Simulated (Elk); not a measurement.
**CdTe (F-43m): optical spectra by all-electron TDDFT kernels and BSE**

Wanted: ε₂ and ε(0) of CdTe (F-43m) at five levels, with cost.

Program: Elk 11.2.3 (patched build). Level of theory: PBE with a scissors shift, linear response and BSE, all-electron APW+lo. Results are calculated unless marked as measured.

Report form: the programs' logs are mostly left out.

The database entry behind the starting cell differs from later determinations by our own check (an axis about 1.1 % short against later determinations), so it need not match the best structure at ambient conditions.

## 1. Starting point

The structure is cubic, space group F-43m (No. 216). The conventional cell has a = 6.410 Å, b = 6.410 Å, c = 6.410 Å, α = 90.00°, β = 90.00°, γ = 90.00°. Cd has 4 Te at 2.78 Å nearest. Nearest to Te lie 4 Cd at 2.78 Å. Farther neighbours and most contacts between anions are not listed.

The cell and positions come from the Crystallography Open Database and are kept as given unless a step says otherwise. Spin-orbit coupling is left out unless a step names it.

## 2. Ground state

The input, elk.in:

```
tasks
  0

xctype
  20

rgkmax
  8.5

gmaxvr
  18.0

lmaxapw
  10

lmaxo
  8

nxlo
  2

lorbcnd
  .true.

autolinengy
  .true.

tshift
  .false.

ngridk
  6 6 6

swidth
  0.0005

maxscl
  80

sppath
  './'

avec
  -0.0000000000 6.0565722294 6.0565722294
  6.0565722294 -0.0000000000 6.0565722294
  6.0565722294 6.0565722294 -0.0000000000

atoms
  2
  'Cd.in'
  1
  0.0000000000 0.0000000000 0.0000000000
  'Te.in'
  1
  0.2500000000 0.2500000000 0.2500000000
```

The run is started by

```
$ OMP_NUM_THREADS=4 elk > log
```

Elapsed: 23 s, on 4 threads of Arm Neoverse V1, shared host; peak memory 0.22 GiB.

Gap 0.86 eV, least direct gap 0.86 eV on this mesh.

## 3. TB09 potential

The TB09 potential is fitted to give wider gaps than a GGA at the cost of a density functional; the difference of the two least direct gaps sets the scissors shift.

Changes to elk.in since step 2:

```diff
@@ -4,3 +4,3 @@
 xctype
-  20
+  100 208 12
 
@@ -18,9 +18,3 @@
 
-nxlo
-  2
-
 lorbcnd
-  .true.
-
-autolinengy
   .true.
@@ -37,3 +31,12 @@
 maxscl
-  80
+  35
+
+mixtype
+  3
+
+epspot
+  1.e-5
+
+epsengy
+  1.0
```

The run is started by

```
$ OMP_NUM_THREADS=4 elk > log
```

It took 91 s on 4 threads; peak memory 0.27 GiB.

Gap 1.97 eV, least direct gap 1.97 eV on this mesh. The potential's own target was not met, but the gap had settled. The shift taken is 1.105 eV.

## 4. Shifted mesh for spectra

Spectra converge faster on a mesh shifted off the symmetry points, so the states are solved again there.

Changes to elk.in since step 3:

```diff
@@ -4,3 +4,3 @@
 xctype
-  100 208 12
+  20
 
@@ -18,3 +18,9 @@
 
+nxlo
+  2
+
 lorbcnd
+  .true.
+
+autolinengy
   .true.
@@ -25,3 +31,3 @@
 ngridk
-  6 6 6
+  4 4 4
 
@@ -31,12 +37,9 @@
 maxscl
-  35
+  80
 
-mixtype
-  3
+vkloff
+  0.05 0.15 0.25
 
-epspot
-  1.e-5
-
-epsengy
-  1.0
+nempty
+  10
```

The run is started by

```
$ OMP_NUM_THREADS=4 elk > log
```

It took 56 s on 4 threads; peak memory 0.23 GiB.

Gap 1.24 eV, least direct gap 1.24 eV on this mesh.

## 5. Independent particles

The simplest spectrum: a sum over transitions, no local fields.

Changes to elk.in since step 4:

```diff
@@ -1,3 +1,4 @@
 tasks
-  0
+  120
+  121
 
@@ -33,8 +34,2 @@
 
-swidth
-  0.0005
-
-maxscl
-  80
-
 vkloff
@@ -44,2 +39,20 @@
   10
+
+swidth
+  0.00551
+
+scissor
+  0.04059
+
+gmaxrf
+  2.5
+
+wplot
+  219 100 0
+  0.0 0.4031
+
+optcomp
+  1 1
+  2 2
+  3 3
```

The run is started by

```
$ OMP_NUM_THREADS=4 elk > log
```

It took 2.4 s on 4 threads; peak memory 0.16 GiB; 9.2 s of CPU time.

ε(0) = 8.66, tallest peak 23.6 at 5.61 eV.

## 6. RPA with local fields

Local fields come in through the Hartree kernel.

Changes to elk.in since step 5:

```diff
@@ -1,4 +1,3 @@
 tasks
-  120
-  121
+  320
 
@@ -47,3 +46,3 @@
 gmaxrf
-  2.5
+  1.5
 
@@ -57,2 +56,5 @@
   3 3
+
+fxctype
+  1
```

The run is started by

```
$ OMP_NUM_THREADS=4 elk > log
```

Elapsed: 10 s, on 4 threads; peak memory 0.17 GiB.

ε(0) = 8.01, tallest peak 20.5 at 5.71 eV.

## 7. Bootstrap kernel

The bootstrap kernel is long-ranged and tied to the screening, and can bind an exciton.

Changes to elk.in since step 6:

```diff
@@ -58,3 +58,3 @@
 fxctype
-  1
+  210
```

The run is started by

```
$ OMP_NUM_THREADS=4 elk > log
```

The job ended after 10 s (4 threads; peak memory 0.17 GiB; 38 s of CPU time).

ε(0) = 8.76, tallest peak 19.6 at 5.61 eV.

## 8. Adiabatic LDA kernel

A local kernel lacks the 1/q² term that binds excitons in a solid.

Changes to elk.in since step 7:

```diff
@@ -58,3 +58,3 @@
 fxctype
-  210
+  3
```

The run is started by

```
$ OMP_NUM_THREADS=4 elk > log
```

Elapsed: 13 s, on 4 threads; peak memory 0.17 GiB; 41 s of CPU time.

ε(0) = 8.35, tallest peak 20.5 at 5.66 eV.

## 9. Inverse dielectric matrix

The static inverse dielectric matrix screens the electron-hole attraction in the next steps.

Changes to elk.in since step 8:

```diff
@@ -1,3 +1,3 @@
 tasks
-  320
+  180
 
@@ -46,3 +46,3 @@
 gmaxrf
-  1.5
+  2.5
 
@@ -56,5 +56,2 @@
   3 3
-
-fxctype
-  3
```

The run is started by

```
$ OMP_NUM_THREADS=4 elk > log
```

The job ended after 3.1 min (4 threads; peak memory 0.17 GiB).

## 10. BSE

Light makes an electron and a hole together. The Bethe-Salpeter equation adds their screened attraction and their exchange, in a window of bands around the gap.

Changes to elk.in since step 9:

```diff
@@ -1,3 +1,5 @@
 tasks
-  180
+  185
+  186
+  187
 
@@ -57,2 +59,8 @@
 
+nvbse
+  3
+
+ncbse
+  3
+
 sppath
```

The run is started by

```
$ OMP_NUM_THREADS=4 elk > log
```

Elapsed: 62 s, on 4 threads; peak memory 0.18 GiB; 4.4 min of CPU time.

ε(0) = 9.32, tallest peak 23.1 at 3.36 eV; lowest state 2.061 eV.

The ε₂, BSE has structure finer than the step of the table below, so its rows give means over 0.25 eV, whole bins alone (the curve runs from 0 to 10.9 eV). Peaks (eV: height): 2.054: 11.9, 3.356: 23.1, 5.059: 19.2, 6.912: 6.32.

Broadening 0.15 eV; scissors 1.10 eV from TB09; shifted mesh; transition window only; mean of xx, yy and zz. Limits: finite bands, cutoff and mesh; exciton not shown settled in the k mesh. ε₂, BSE against photon energy; means over each step:

photon energy (eV), ε₂, BSE and a bar:
```
     0.25        0.1 
     0.50        0.1 
     0.75        0.2 
     1.00        0.3 
     1.25        0.6 #
     1.50        1.0 ##
     1.75        2.7 ####
     2.00        9.1 ##############
     2.25        6.9 ###########
     2.50        3.6 #####
     2.75        3.2 #####
     3.00        7.3 ###########
     3.25       19.6 ##############################
     3.50       19.2 #############################
     3.75       10.0 ###############
     4.00        4.3 ######
     4.25        3.6 #####
     4.50        7.5 ###########
     4.75       13.6 #####################
     5.00       18.2 ############################
     5.25       14.5 ######################
     5.50        7.7 ############
     5.75        4.0 ######
     6.00        3.5 #####
     6.25        4.0 ######
     6.50        4.4 #######
     6.75        5.7 #########
     7.00        5.8 #########
     7.25        4.0 ######
     7.50        3.0 #####
     7.75        2.9 ####
     8.00        2.7 ####
     8.25        2.3 ###
     8.50        1.9 ###
     8.75        1.5 ##
     9.00        1.5 ##
     9.25        1.2 ##
     9.50        0.9 #
     9.75        0.6 #
    10.00        0.5 #
    10.25        0.3 
    10.50        0.2 
    10.75        0.2
```

## 11. BSE, triplet (no exchange term)

Changes to elk.in since step 10:

```diff
@@ -65,2 +65,5 @@
 
+hxbse
+  .false.
+
 sppath
```

The run is started by

```
$ OMP_NUM_THREADS=4 elk > log
```

It took 49 s on 4 threads; peak memory 0.18 GiB.

The lowest triplet lies at 2.043 eV; without spin-orbit coupling triplets are dark, so no spectrum is read.

## 12. BSE, no direct term

Changes to elk.in since step 11:

```diff
@@ -65,3 +65,3 @@
 
-hxbse
+hdbse
   .false.
```

The run is started by

```
$ OMP_NUM_THREADS=4 elk > log
```

The job ended after 15 s (4 threads; peak memory 0.18 GiB; 76 s of CPU time).

ε(0) = 7.70, tallest peak 21.5 at 5.71 eV; lowest state 2.355 eV.

## 13. BSE, fewer transitions

Changes to elk.in since step 12:

```diff
@@ -60,9 +60,6 @@
 nvbse
-  3
+  2
 
 ncbse
-  3
-
-hdbse
-  .false.
+  2
```

The run is started by

```
$ OMP_NUM_THREADS=4 elk > log
```

Run time: 44 s. Hardware: 4 threads; peak memory 0.17 GiB.

ε(0) = 8.53, tallest peak 23.0 at 3.36 eV; lowest state 2.062 eV.

## 14. BSE, beyond Tamm-Dancoff

Changes to elk.in since step 13:

```diff
@@ -60,6 +60,9 @@
 nvbse
-  2
+  3
 
 ncbse
-  2
+  3
+
+bsefull
+  .true.
```

The run is started by

```
$ OMP_NUM_THREADS=4 elk > log
```

It took 1.7 min on 4 threads; peak memory 0.21 GiB.

ε(0) = 9.33, tallest peak 23.1 at 3.36 eV; lowest state 2.060 eV.

## 15. BSE, a keyword of another program

Changes to elk.in since step 14:

```diff
@@ -65,4 +65,4 @@
 
-bsefull
-  .true.
+nbandso
+  4
```

The run is started by

```
$ OMP_NUM_THREADS=4 elk > log
```

Elapsed: 0.01 s, on 4 threads; peak memory 0.05 GiB.

The run stopped with an error after 0.01 s.

The program's words: Error(readinput): invalid block name : nbandso

The fault put into this input: a keyword that this program doesn't know.

## 16. The spectra together

All on the shifted 4×4×4 mesh, broadened by 0.15 eV. Times are wall times on 4 threads of Arm Neoverse V1, shared host, good to a factor of about two. BSE times leave out the screening step.

| level | ε(0) | tallest peak (eV) | height | lowest state (eV) | binding (eV) | time |
| --- | --- | --- | --- | --- | --- | --- |
| independent particles | 8.66 | 5.61 | 23.6 | - | - | 2.4 s |
| RPA with local fields | 8.01 | 5.71 | 20.5 | - | - | 10 s |
| bootstrap kernel | 8.76 | 5.61 | 19.6 | - | - | 10 s |
| adiabatic LDA kernel | 8.35 | 5.66 | 20.5 | - | - | 13 s |
| BSE | 9.32 | 3.36 | 23.1 | 2.061 | 0.283 | 62 s |
| BSE, triplet (no exchange term) | - | - | - | 2.043 | 0.300 | 49 s |
| BSE, no direct term | 7.70 | 5.71 | 21.5 | 2.355 | -0.011 | 15 s |
| BSE, fewer transitions | 8.53 | 3.36 | 23.0 | 2.062 | 0.281 | 44 s |
| BSE, beyond Tamm-Dancoff | 9.33 | 3.36 | 23.1 | 2.060 | 0.283 | 1.7 min |

## 17. What came out

| Property | Result |
| --- | --- |
| PBE gap | 0.86 eV |
| TB09 gap | 1.97 eV (loop not fully converged; the shift rests on it) |
| lowest exciton, BSE | 2.06 eV (not settled in the k mesh) |
| kernel nearest to BSE | bootstrap kernel |

What this shows: Judged by the weight under ε₂ up to 1 eV above the direct gap, bootstrap kernel comes nearest to BSE (55 % of it); the others hold 45 % (adiabatic LDA kernel), 43 % (independent particles) and 42 % (RPA with local fields). BSE puts the lowest exciton at 2.06 eV, 0.28 eV under the least direct gap on this mesh; one mesh cell's Coulomb term is 0.32 eV, so the binding is not shown settled. Local fields lower ε(0) from 8.66 to 8.01. BSE gives 9.32 from its narrow window of bands, against 7.70 without the direct term. No kernel puts its tallest peak under the direct gap; smaller peaks under it are not judged by this test. The variant «triplet (no exchange term)» moves the lowest state by −0.017 eV. The variant «no direct term» moves the lowest state by +0.294 eV. The variant «fewer transitions» moves the lowest state by +0.001 eV. The variant «beyond Tamm-Dancoff» moves the lowest state by under 1 meV. The mesh is coarse, so peak shapes are jagged and only trends between levels carry over. The shifted mesh breaks the symmetry, so axes that should agree can differ.

[Paths, hosts, dates, memory and timing lines, banners, echoed tables and standing remarks are left out of the program output.]

[Logs are printed without paths, hosts, clocks, repeated set-up lines and the standing remarks that a program may print on its own settings, such as how far it seeks lower states.]

[Runs of the session that timed out or met a known fault of the program may be left out.]

[Hosts, paths, dates, database ids (printed as entryN), source tags and the programs' standing remarks are cut or masked in the printed files.]
